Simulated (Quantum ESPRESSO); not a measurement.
A computed O K-edge spectrum of one site in a crystal of Li, O and Ti, with its zero at a photon energy of about 526.1 eV (raw 534.9 eV, less 8.8 eV of added terms; LDA puts this hole about 4 eV below PBE, itself good to a few eV). Method: Quantum ESPRESSO XSpectra, LDA + U, excited-electron core hole (neutral cell) in a small cell, dipole transitions, broadening that rises with energy.

Energy from the energy zero of the input (xe0, at the border of filled and empty states); intensity scaled to a mean of 1 over the first 20 eV:

| E (eV) | intensity |
| --- | --- |
| -2.0 | 0.05 |
| -1.5 | 0.07 |
| -1.0 | 0.10 |
| -0.5 | 0.18 |
| 0.0 | 0.55 |
| 0.5 | 0.94 |
| 1.0 | 0.94 |
| 1.5 | 0.90 |
| 2.0 | 0.70 |
| 2.5 | 0.92 |
| 3.0 | 1.95 |
| 3.5 | 1.40 |
| 4.0 | 0.69 |
| 4.5 | 0.73 |
| 5.0 | 1.03 |
| 5.5 | 1.33 |
| 6.0 | 1.49 |
| 6.5 | 1.62 |
| 7.0 | 1.66 |
| 7.5 | 1.69 |
| 8.0 | 1.82 |
| 8.5 | 1.85 |
| 9.0 | 1.66 |
| 9.5 | 1.40 |
| 10.0 | 1.21 |
| 10.5 | 1.13 |
| 11.0 | 1.12 |
| 11.5 | 1.14 |
| 12.0 | 1.09 |
| 12.5 | 0.97 |
| 13.0 | 0.84 |
| 13.5 | 0.72 |
| 14.0 | 0.64 |
| 14.5 | 0.59 |
| 15.0 | 0.57 |
| 15.5 | 0.57 |
| 16.0 | 0.56 |
| 16.5 | 0.55 |
| 17.0 | 0.54 |
| 17.5 | 0.53 |
| 18.0 | 0.52 |
| 18.5 | 0.50 |
| 19.0 | 0.49 |
| 19.5 | 0.48 |
| 20.0 | 0.48 |
| 20.5 | 0.49 |
| 21.0 | 0.51 |
| 21.5 | 0.54 |
| 22.0 | 0.56 |
| 22.5 | 0.59 |
| 23.0 | 0.61 |
| 23.5 | 0.64 |
| 24.0 | 0.66 |
| 24.5 | 0.69 |
| 25.0 | 0.73 |
| 25.5 | 0.76 |
| 26.0 | 0.80 |
| 26.5 | 0.84 |
| 27.0 | 0.88 |
| 27.5 | 0.91 |
| 28.0 | 0.93 |
| 28.5 | 0.94 |
| 29.0 | 0.95 |
| 29.5 | 0.96 |
| 30.0 | 0.96 |
| 30.5 | 0.95 |
| 31.0 | 0.93 |
| 31.5 | 0.90 |
| 32.0 | 0.86 |

Q: Which coordination does this site have?

A K edge sees empty p states; the first features are O p mixed into the empty d states of the Ti neighbours, and the broad ones above probably into the cations' higher empty bands. It is atom 2 of LiTiO2 (R-3m), with 3 Ti at 2.06 Å and 3 Li at 2.14 Å (distorted octahedral, site symmetry 3m). Its main maxima below 24 eV lie at 0.8 eV (0.96), 3.1 eV (2.01) and 8.3 eV (1.87). A near-edge spectrum doesn't fix the structure by itself; it is matched against candidates. The primitive cell holds an odd number of electrons, so a spin-paired run has to come out metallic; that is right for a metal, but some such compounds are magnetic or distorted insulators. The holes are only 5.8 Å apart, so the shape is probably not converged with cell size; no larger cell was run here. The structure is a computed Materials Project entry and may be a hypothetical form.

Measured cost of the runs behind these results (LDA+U, LiTiO2, cutoff 52 Ry), on shared hosts:

| program | run | atoms | k-mesh | core hole | hardware | wall time |
| --- | --- | --- | --- | --- | --- | --- |
| Quantum ESPRESSO's pw.x | SCF | 4 | 11×11×11 | – | 4 MPI ranks of Arm Neoverse V2 | 3.3 min |
| Quantum ESPRESSO's pw.x | SCF | 16 | 5×5×5 | XCH | 4 MPI ranks of Arm Neoverse V2 | 6.6 min |
| Quantum ESPRESSO's xspectra.x | a stored spectrum broadened anew | 16 | 6×6×6 | XCH | 1 thread of Arm Neoverse V2 | 6.2 s |

Each time is that of one step. Some steps read the files of earlier runs, which need not all be listed here.

[Hosts, paths, dates, database ids (printed as entryN), source tags and the programs' standing remarks are cut or masked in the printed files.]

[Lists of maxima count a maximum above −3 eV only where it reaches 4 % of the highest in the window and stands out from its surroundings by 2 % of it (1.5 % where it reaches 55 %); shoulders and weaker maxima are passed over, and of the rest the first, up to two pre-edge ones and the few strongest are named.]

[This study's Quantum ESPRESSO runs used version 7.5.]
